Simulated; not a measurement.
**GaP (F-43m): the host for defect calculations**

Before any defect goes in: GaP (F-43m) at rest, and how it screens a charge.

Method: plane-wave PAW DFT, r2SCAN; relaxation of the host's cell and atoms; PAW set soft_1, in the first sound run; inputs show where later runs differ.

**1. Set-up**

It takes space group F-43m (No. 216, cubic). Conventional cell: a = 5.452 Å, b = 5.452 Å, c = 5.452 Å, α = 90.00°, β = 90.00°, γ = 90.00°. Ga has 4 P at 2.36 Å nearest. Nearest to P lie 4 Ga at 2.36 Å. Farther neighbours are not listed.

**2. Host cell relaxation**

Lattice and positions are set free, within the symmetry that the program keeps.

cell/input.yaml

```yaml
crystal:
  lattice:
    - [0.0, 2.7258125, 2.7258125]
    - [2.7258125, 0.0, 2.7258125]
    - [2.7258125, 2.7258125, 0.0]
  atoms:
    - { symbol: Ga, position: [0.0, 0.0, 0.0] }
    - { symbol: P, position: [0.75, 0.75, 0.75] }
basis:
  ecutwfc: 500
  xc_grid: 2
hamiltonian:
  xc: r2scan
  pseudopotentials: { kind: paw, paw: { folder: soft_1 } }
kpoints:
  mp_grid: { grid: [9, 9, 9] }
scf:
  occupations: { method: fixed }
  max_iter: 100
relax:
  f_tol: 0.005
  max_steps: 60
  cell: {}
output:
  forces: true
  stress: true
checkpoint:
  write: "../cell.run"
  compress: false
  write_wavefunctions: false
  write_every: 100000
```

The run is started by

```
dft run input.yaml --threads 32 --pin off --max-ram 84787MiB --backend cuda --events-out ev --progress --plain --runs-dir out --max-vram 78GiB
```

Numbers of over 12 decimals in the logs are rounded to 6 here.

Output:

```text
[... repeated set-up lines and file paths are left out, and long positions are rounded to six places ...]
Engine: dft, aarch64-unknown-linux-gnu
Pseudopotentials: kind: paw
Pseudopotential: Ga, paw, valence charge 13, recommended cutoff 500 eV (meta_gga), soft_1/Ga.paw
Pseudopotential: P, paw, valence charge 5, recommended cutoff 500 eV (meta_gga), soft_1/P.paw
Functional definition: r2SCAN
  parameter k0 = 0.174
  parameter k1 = 0.065
  parameter a1 = 4.9479
  exchange = r2scan_x(k0 = k0, k1 = k1, a1 = a1)
  correlation = r2scan_c
device memory: the entry about to start is reckoned to put 1.1 GiB on a device that reports 174.2 GiB free (of which the cap on the GPU budget leaves the run 78.0 GiB)
GPU FFT provider: cuFFT
GPU libraries: cuBLAS 13.8.1, cuFFT 12.4.0, cuSOLVER 12.3.2
GPU matrix products: emulated (plane waves: as basis.precision tells), large ones in fixed point in workspaces of 1.00 GiB
Crystal: 2 atoms, lattice volume = 40.506 Å³
Basis set: ecut = 500 eV, 965 PW (Γ), exchange–correlation on 60×60×60 points (8 copies of the dense FFT grid, shifted against one another)
Bands: 13, of which v1, the nominal top of the filled ones, is band 9 counted from 1 (8 counted from 0)
Symmetry: 24 space group operations
Space group: F-43m (ITA 216), of the structure as read, at distance tolerance 3.4e-5 Å
k-points: 35 of 729 (time reversal used)
Non-local potential: Ga, projectors of the file, l = 0: 2, l = 1: 2, l = 2: 3, l = 3: 1
Non-local potential: P, projectors of the file, l = 0: 2, l = 1: 2, l = 2: 1
PAW form: soft (Blöchl's): semilocal exchange-correlation on the pseudo side does not see the compensation charge
PAW frozen core: Ga, regenerated for the run's functional (the file was generated under x = pbe(κ = 0.804, μ = 0.219515), c = pbe(β = 0.066725))
PAW frozen core: P, regenerated for the run's functional (the file was generated under x = pbe(κ = 0.804, μ = 0.219515), c = pbe(β = 0.066725))
PAW one-centre angular grid: Ga, 590 points (default); XC on 160 Gauss nodes
PAW one-centre angular grid: P, 302 points (default); XC on 160 Gauss nodes
Initial density: superposition of atomic densities (chi_scale 0.1, normalization cell, long waves kept (reshape's long-wave potential 0.00 eV rms))
Initial wavefunctions: pseudopotential atomic-orbital guess
GPU buffer pool allocated for 27000 grid points (all kernels)
GPU transforms: local potential and band sums: pruned to the plane-wave sphere, on 30×30×30
Functional: x = r2scan, c = r2scan; τ floored in thin density (d = 2e-4 eV/Å³)
SCF iter   1: F=—  HF=-4550.487017 eV  |Δ(HF+E_count)|=         —  Δρ=5.00e-2  dr2=6.68e-1  dr2_τ=1.70e-2  Hψ=2442
preconditioner: auto → none  [insulator: Δε(μ)=2.106 eV  Ē_g=16.230 eV  n_scr=14 (ndim 8)  ℏωp=24.8 eV  f_vac=0.000  ε∞_Penn≈3.3]
SCF iter   2: F=—  HF=-4550.468017 eV  |Δ(HF+E_count)|=   1.90e-2  Δρ=2.32e-2  dr2=1.07e-1  dr2_τ=8.48e-4  Hψ=844
SCF iter   3: F=—  HF=-4550.491845 eV  |Δ(HF+E_count)|=   2.38e-2  Δρ=5.32e-3  dr2=8.04e-3  dr2_τ=4.21e-4  Hψ=537
SCF iter   4: F=—  HF=-4550.491161 eV  |Δ(HF+E_count)|=   6.84e-4  Δρ=8.18e-4  dr2=1.40e-4  dr2_τ=1.82e-6  Hψ=659
SCF iter   5: F=—  HF=-4550.491098 eV  |Δ(HF+E_count)|=   6.26e-5  Δρ=1.88e-4  dr2=1.48e-5  dr2_τ=2.49e-7  Hψ=846
SCF iter   6: F=—  HF=-4550.491118 eV  |Δ(HF+E_count)|=   2.00e-5  Δρ=7.10e-5  dr2=2.52e-6  dr2_τ=1.21e-8  Hψ=763
SCF iter   7: F=-4550.491117 eV  HF=-4550.491117 eV  |Δ(HF+E_count)|=   8.38e-7  Δρ=1.23e-5  dr2=9.19e-8  dr2_τ=3.05e-10  Hψ=2129
SCF 1 converged in 7 iterations: F = -4550.491117 eV  dr2 = 9.19e-8
  greatest PAW one-centre occupation: 0.993 electrons in one spin orbital (limit 2), on the Ga atom at site 0 (counted from 0), in its partial waves of l = 2
relax step   1: F+E_penalty+E_count = -4550.49111727 eV  Δ(F+E_penalty+E_count) = +0.000e0 eV  max|allowed force component| = 1.295e-16 eV/Å  Δτ_max = 0.0000 Å  P = +0.006 GPa  Ω = 40.506 Å³  (7 SCF iters, dr2 threshold 1.00e-7 eV, accepted)
Initial density: handed on by an earlier stage of this run
Initial wavefunctions: pseudopotential atomic-orbital guess (no wavefunctions were taken with the density)
iter 1 solved again at ethr=1.41e-6 eV; its pass at ethr=3.10e-3 eV (dr2=2.55e-4 eV) is discarded
SCF iter   1: F=—  HF=-4550.491092 eV  |Δ(HF+E_count)|=         —  Δρ=1.19e-5  dr2=7.43e-8  dr2_τ=3.16e-10  Hψ=3638
eigensolver tolerance schedule: the retry pair's looser diagonalisation over-reported the residual by 3426.52 of it (diagonalisation noise at an unbounded share of the residual, at the tolerance the schedule requests for it); [...]
SCF iter   2: F=—  HF=-4550.491117 eV  |Δ(HF+E_count)|=   2.52e-5  Δρ=8.08e-6  dr2=9.52e-9  dr2_τ=3.52e-10  Hψ=1081
SCF iter   3: F=—  HF=-4550.491117 eV  |Δ(HF+E_count)|=  5.09e-11  Δρ=3.35e-6  dr2=1.77e-9  dr2_τ=4.58e-11  Hψ=649
SCF iter   4: F=—  HF=-4550.491117 eV  |Δ(HF+E_count)|=   2.26e-9  Δρ=1.16e-6  dr2=2.18e-10  dr2_τ=2.80e-12  Hψ=774
SCF iter   5: F=-4550.491117 eV  HF=-4550.491117 eV  |Δ(HF+E_count)|=  8.73e-11  Δρ=1.70e-7  dr2=4.49e-12  dr2_τ=9.94e-14  Hψ=3588
SCF 2 converged in 5 iterations: F = -4550.491117 eV  dr2 = 4.49e-12
relax step   2: F+E_penalty+E_count = -4550.49111736 eV  Δ(F+E_penalty+E_count) = -8.316e-8 eV  max|allowed force component| = 1.295e-16 eV/Å  Δτ_max = 0.0000 Å  P = +0.006 GPa  Ω = 40.506 Å³  stress off target by 6.22e-3 GPa  SCF on the basis re-selected at this cell (its energy is not comparable with the rows above)  (5 SCF iters)
basis re-selected at this cell: Δ(F+E_penalty+E_count) = -8.316e-8 eV, ΔP = +0.000 GPa vs the last step (what re-selecting the basis moved, of the pressure what is left beyond the Pulay correction that the steps carried, after the strain that the cell walked [...]
SCF converged after 5 iterations
Free energy (F): -4550.491117 eV
Harris-Foulkes:  -4550.491117 eV  (|F-HF|=1.82e-12)
Internal energy: -4550.491117 eV  (E = F + TS)
E sigma→0 (E₀):  -4550.491117 eV
Fermi energy:    6.875439 eV
--- Per-component energies (eV) ---
  E_band       = -67.879847
  E_kinetic    = 180.066707
  E_local      = -1678.140361  (includes V_loc(G=0)·N_el)
  E_nonlocal   = -59.009173
  E_hartree    = 1018.548268
  E_xc         = -125.718703
  E_vxc        = -123.117283  (∫ρ·V_xc dr)
  E_paw        = -2573.119914  (= ΣΔE_a)
  E_vpaw       = -430.670609  (= ΣTr[D̂ρ^β])
  E_aug_tail   = 0.000030  (compensation charges beyond the density's cutoff)
  E_vtau       = 5.894370  (kinetic-family band-sum trace: ∫τ·v_τ [+ j·A + Jᵃ·Aᵃ] dr)
  E_ewald      = -1312.374066
  E_core_change = -0.743908  (= ΣΔE_core)
  E_smearing   = -0.000000  (= −TS)
  E_closure    = -0.000000  (closes the sum)
  Σ components = -4550.491117   (vs F -4550.491117, Δ=0.00e0)
--- Forces (eV/Å), atoms counted from 1 ---
  atom   1  Ga     0.00000000    -0.00000000    -0.00000000
  atom   2  P      0.00000000     0.00000000     0.00000000
  max |Σ_I F_I| component: 3.33e-16 eV/Å
--- Stress (GPa, compression-positive) ---
        0.006220       0.000000      -0.000000
        0.000000       0.006220       0.000000
       -0.000000       0.000000       0.006220
  P = ⅓ Tr σ = 0.0062 GPa (0.062 kbar)
--- Band table (eV; the first three rows and the last of 35) ---
  k-point 0: bands = ["-8.0976", "-8.0976", "-8.0976", "-7.9858", [... 5 left out ...] "9.2367", "11.0498", "11.0498", "11.0498"]
  k-point 1: bands = ["-8.1109", "-8.0936", "-8.0936", "-7.9859", [... 5 left out ...] "9.7575", "11.3487", "11.3487", "11.5605"]
  [... further k-points left out ...]
--- Relaxed structure (1 steps of the walk, 1 accepted, 1 SCFs on fresh bases) ---
  F+E_penalty+E_count = -4550.49111736 eV   max|allowed force component| = 1.295e-16 eV/Å   (the final SCF, on the basis selected at the relaxed cell)
  cell:  # Å, volume = 40.5059 Å³
    - [0.0, 2.7258125, 2.7258125]
    - [2.7258125, 0.0, 2.7258125]
    - [2.7258125, 2.7258125, 0.0]
  atoms:
    - { symbol: Ga, position: [0.0, 0.0, 0.0] }
    - { symbol: P, position: [0.75, 0.75, 0.75] }
```

Run time: 1.7 s. Hardware: 1 × NVIDIA GB200 with 32 threads of Arm Neoverse V2, shared host; peak memory 0.97 GiB.

Little changed from the start: no atom moved by 0.005 Å and no cell edge by 0.1 %.

Numbers from this step:

```yaml
pressure: 0.006220 GPa
```

**3. Dielectric tensors of the host**

The response to a uniform electric field gives the electronic dielectric tensor.

This step: plane-wave PAW DFPT, PBEsol; dielectric tensors, Born charges and zone-centre modes of the host; PAW set soft_1.

eps/input.yaml

```yaml
crystal:
  lattice:
    - [0.0, 2.7258125, 2.7258125]
    - [2.7258125, 0.0, 2.7258125]
    - [2.7258125, 2.7258125, 0.0]
  atoms:
    - { symbol: Ga, position: [0.0, 0.0, 0.0] }
    - { symbol: P, position: [0.75, 0.75, 0.75] }
basis:
  ecutwfc: 420
hamiltonian:
  xc: pbesol
  pseudopotentials: { kind: paw, paw: { folder: soft_1 }, xc_functional: pbe }
kpoints:
  mp_grid: { grid: [8, 8, 8] }
scf:
  occupations: { method: fixed }
  max_iter: 100
phonons:
  method: dfpt
  dielectric: true
  rigid_motions: translations
```

Output:

```text
[...]
GPU FFT provider: cuFFT
GPU libraries: cuBLAS 13.8.1, cuFFT 12.4.0, cuSOLVER 12.3.2
[...]
Crystal: 2 atoms, lattice volume = 40.506 Å³
Basis set: ecut = 420 eV, 749 PW (Γ), exchange–correlation on 54×54×54 points (8 copies of the dense FFT grid, shifted against one another)
Bands: 13, of which v1, the nominal top of the filled ones, is band 9 counted from 1 (8 counted from 0)
Symmetry: 24 space group operations
k-points: 95 of 512 (irreducible under 4 space group operations, time reversal used)
[...]
GPU buffer pool allocated for 19683 grid points (all kernels)
[...]
SCF iter   1: F=—  HF=-4484.212438 eV  |Δ(HF+E_count)|=         —  Δρ=4.46e-2  dr2=6.19e-1  Hψ=6684
[...]
SCF iter   8: F=-4484.058270 eV  HF=-4484.058270 eV  |Δ(HF+E_count)|=   2.79e-9  Δρ=2.56e-7  dr2=1.70e-11  Hψ=11144
SCF 1 converged in 8 iterations: F = -4484.058270 eV  dr2 = 1.70e-11
[...]
the response reads at least the filled bands of the reference SCF and the lowest empty band at each k-point, and that SCF's band table does not vouch for those bands. The notice of the band table in this run's record says why
DFPT response loops at Γ: preconditioner auto → none (the input reference at scf.mixing.eps_inf says where Resta's filter doesn't serve); β = 0.50; Broyden in place of MSR1
── the response to a field inside a basis, on 10×10×10 k-points: an SCF that follows is theirs, and a resumed run solves both again ──
Bands: 10, of which v1, the nominal top of the filled ones, is band 9 counted from 1 (8 counted from 0)
k-points: 110
[...]
Eigensolver: Dense (110 Hₖ)
SCF iter   1: F=—  HF=-4484.060196 eV  |Δ(HF+E_count)|=         —  Δρ=1.60e-4  dr2=9.31e-6
[...]
SCF iter   4: F=-4484.060193 eV  HF=-4484.060193 eV  |Δ(HF+E_count)|=   6.38e-8  Δρ=7.84e-6  dr2=2.19e-8
SCF 1 converged in 4 iterations: F = -4484.060193 eV  dr2 = 2.19e-8
[...]
WARN: field response: ε∞ stands inside a basis, on 10×10×10 points; [...]
SCF converged after 8 iterations
Free energy (F): -4484.058270 eV
[...]
Internal energy: -4484.058270 eV  (E = F + TS)
E sigma→0 (E₀):  -4484.058270 eV
Fermi energy:    6.973867 eV
[...]
--- Band table (eV; the first three rows and the last of 95) ---
[...]
[... further k-points left out ...]
--- Phonons (Γ-DFPT): 2 representative perturbations + reference, on 95 of 512 k-points (Σ response iterations 12) ---
  k mesh reduced under 4 symmetry operations, with k and −k counted as one. Each operation leaves every solved perturbation unchanged. A smaller set is not considered because the run solves the response to a homogeneous field
  ASR residual: 2.452e-4 → 0.000e0 eV/Å²; symmetrization residual: 9.352e-7 eV/Å²
  ASR residual per site (eV/Å²): 2.45e-4 9.22e-5
  Γ frequencies (cm⁻¹): 0.00 0.00 0.00 354.06 354.06 354.06
  ε∞ (high-frequency dielectric tensor):
       10.681431     0.000000    -0.000000
        0.000000    10.681431     0.000000
       -0.000000     0.000000    10.681431
  ε⁰ (static dielectric tensor: ions relaxed, cell fixed):
       12.715333     0.000000     0.000000
        0.000000    12.715333     0.000000
        0.000000     0.000000    12.715333
  ε⁰ − ε∞ (ionic part):
        2.033902    -0.000000     0.000000
       -0.000000     2.033902    -0.000000
        0.000000    -0.000000     2.033902
  softest optical mode at Γ: 354.06 cm⁻¹; the repairs (sum rule, projections) moved no ω² at Γ by more than (1.00 cm⁻¹)²
  Born effective charges Z* (e; rows j = field, columns β = displacement):
    site 0:
         2.12159   -0.00000    0.00000
         0.00000    2.12159    0.00000
         0.00000    0.00000    2.12159
    site 1:
        -2.12159    0.00000   -0.00000
        -0.00000   -2.12159   -0.00000
        -0.00000   -0.00000   -2.12159
  Z* charge neutrality: 1.565e-4 e pre-enforcement
  solved inside a basis spanned on kpoints, on 10×10×10 k-points transformed towards the longest dipole: ε∞ is read to err by 2.9e-2, Z* by 1.4e-2 e (field_mesh: kpoints solves on kpoints); Z* is corrected for what the basis lacks
  optical modes at Γ without the LO–TO term, one row a degenerate level:
      ω (cm⁻¹)  modes    IR ((D/Å)²/amu)
        354.06      3            14.5262
  optical modes at Γ + LO–TO along q̂ = [1.0000, 0.0000, 0.0000]:
      ω (cm⁻¹)  modes    IR ((D/Å)²/amu)
        354.06      2             9.6842
        386.30      1             4.8421
  optical modes at Γ + LO–TO along q̂ = [0.0000, 1.0000, 0.0000]:
      ω (cm⁻¹)  modes    IR ((D/Å)²/amu)
        354.06      2             9.6842
        386.30      1             4.8421
  optical modes at Γ + LO–TO along q̂ = [0.0000, 0.0000, 1.0000]:
      ω (cm⁻¹)  modes    IR ((D/Å)²/amu)
        354.06      2             9.6842
        386.30      1             4.8421
```

Run time: 6 s. Hardware: 1 × NVIDIA GB200 with 32 threads; peak memory 1.4 GiB.

Electronic dielectric tensor:

```
10.68  0.00  0.00
 0.00 10.68  0.00
 0.00  0.00 10.68
```

Static dielectric tensor:

```
12.72  0.00  0.00
 0.00 12.72  0.00
 0.00  0.00 12.72
```

The electronic dielectric tensor is isotropic, 10.68. The static dielectric tensor is isotropic, 12.72.

**4. Host on a dense mesh**

This step: plane-wave PAW DFT, r2SCAN; single point of the defect-free host, a test of the k-point sampling; PAW set soft_1.

dense/input.yaml

```yaml
crystal:
  lattice:
    - [0.0, 2.7258125, 2.7258125]
    - [2.7258125, 0.0, 2.7258125]
    - [2.7258125, 2.7258125, 0.0]
  atoms:
    - { symbol: Ga, position: [0.0, 0.0, 0.0] }
    - { symbol: P, position: [0.75, 0.75, 0.75] }
basis:
  ecutwfc: 500
  xc_grid: 2
hamiltonian:
  xc: r2scan
  pseudopotentials: { kind: paw, paw: { folder: soft_1 } }
kpoints:
  mp_grid: { grid: [9, 9, 9] }
scf:
  occupations: { method: fermi_dirac, width: 0.01 }
  max_iter: 100
  lower_state_search: "off"
checkpoint:
  write: "../dense.run"
  compress: false
  write_wavefunctions: false
  write_every: 100000
```

Output:

```text
[...]
GPU FFT provider: cuFFT
GPU libraries: cuBLAS 13.8.1, cuFFT 12.4.0, cuSOLVER 12.3.2
[...]
Crystal: 2 atoms, lattice volume = 40.506 Å³
Basis set: ecut = 500 eV, 965 PW (Γ), exchange–correlation on 60×60×60 points (8 copies of the dense FFT grid, shifted against one another)
Bands: 13, of which v1, the nominal top of the filled ones, is band 9 counted from 1 (8 counted from 0)
Symmetry: 24 space group operations
[...]
k-points: 35 of 729 (time reversal used)
[...]
GPU buffer pool allocated for 27000 grid points (all kernels)
[...]
SCF iter   1: F=-4550.404312 eV  HF=-4550.486929 eV  |Δ(HF+E_count)|=         —  Δρ=5.00e-2  dr2=6.68e-1  dr2_τ=1.70e-2  Hψ=3359
[...]
SCF iter   8: F=-4550.491117 eV  HF=-4550.491117 eV  |Δ(HF+E_count)|=   4.21e-8  Δρ=1.35e-6  dr2=1.19e-9  dr2_τ=5.69e-12  Hψ=1060
SCF 1 converged in 8 iterations: F = -4550.491117 eV  dr2 = 1.19e-9
[...]
SCF converged after 8 iterations
Free energy (F): -4550.491117 eV
[...]
Internal energy: -4550.491117 eV  (E = F + TS)
E sigma→0 (E₀):  -4550.491117 eV
Fermi energy:    7.798732 eV
[...]
```

The job ended after 1 s (1 × NVIDIA GB200 with 32 threads; peak memory 1 GiB; 2.2 s of CPU time).

(Part 1 of 2 ends here.)

[Logs are printed without paths, hosts, clocks, repeated set-up lines and the standing remarks that a program may print on its own settings, such as how far it seeks lower states.]

[Hosts, paths, dates, database ids (printed as entryN), source tags and the programs' standing remarks are cut or masked in the printed files.]

[Runs of the host that timed out are not shown.]

[For some hosts the program warned that the k-mesh of the response run may be too coarse for force constants and the static dielectric constant; such warnings are not always shown.]
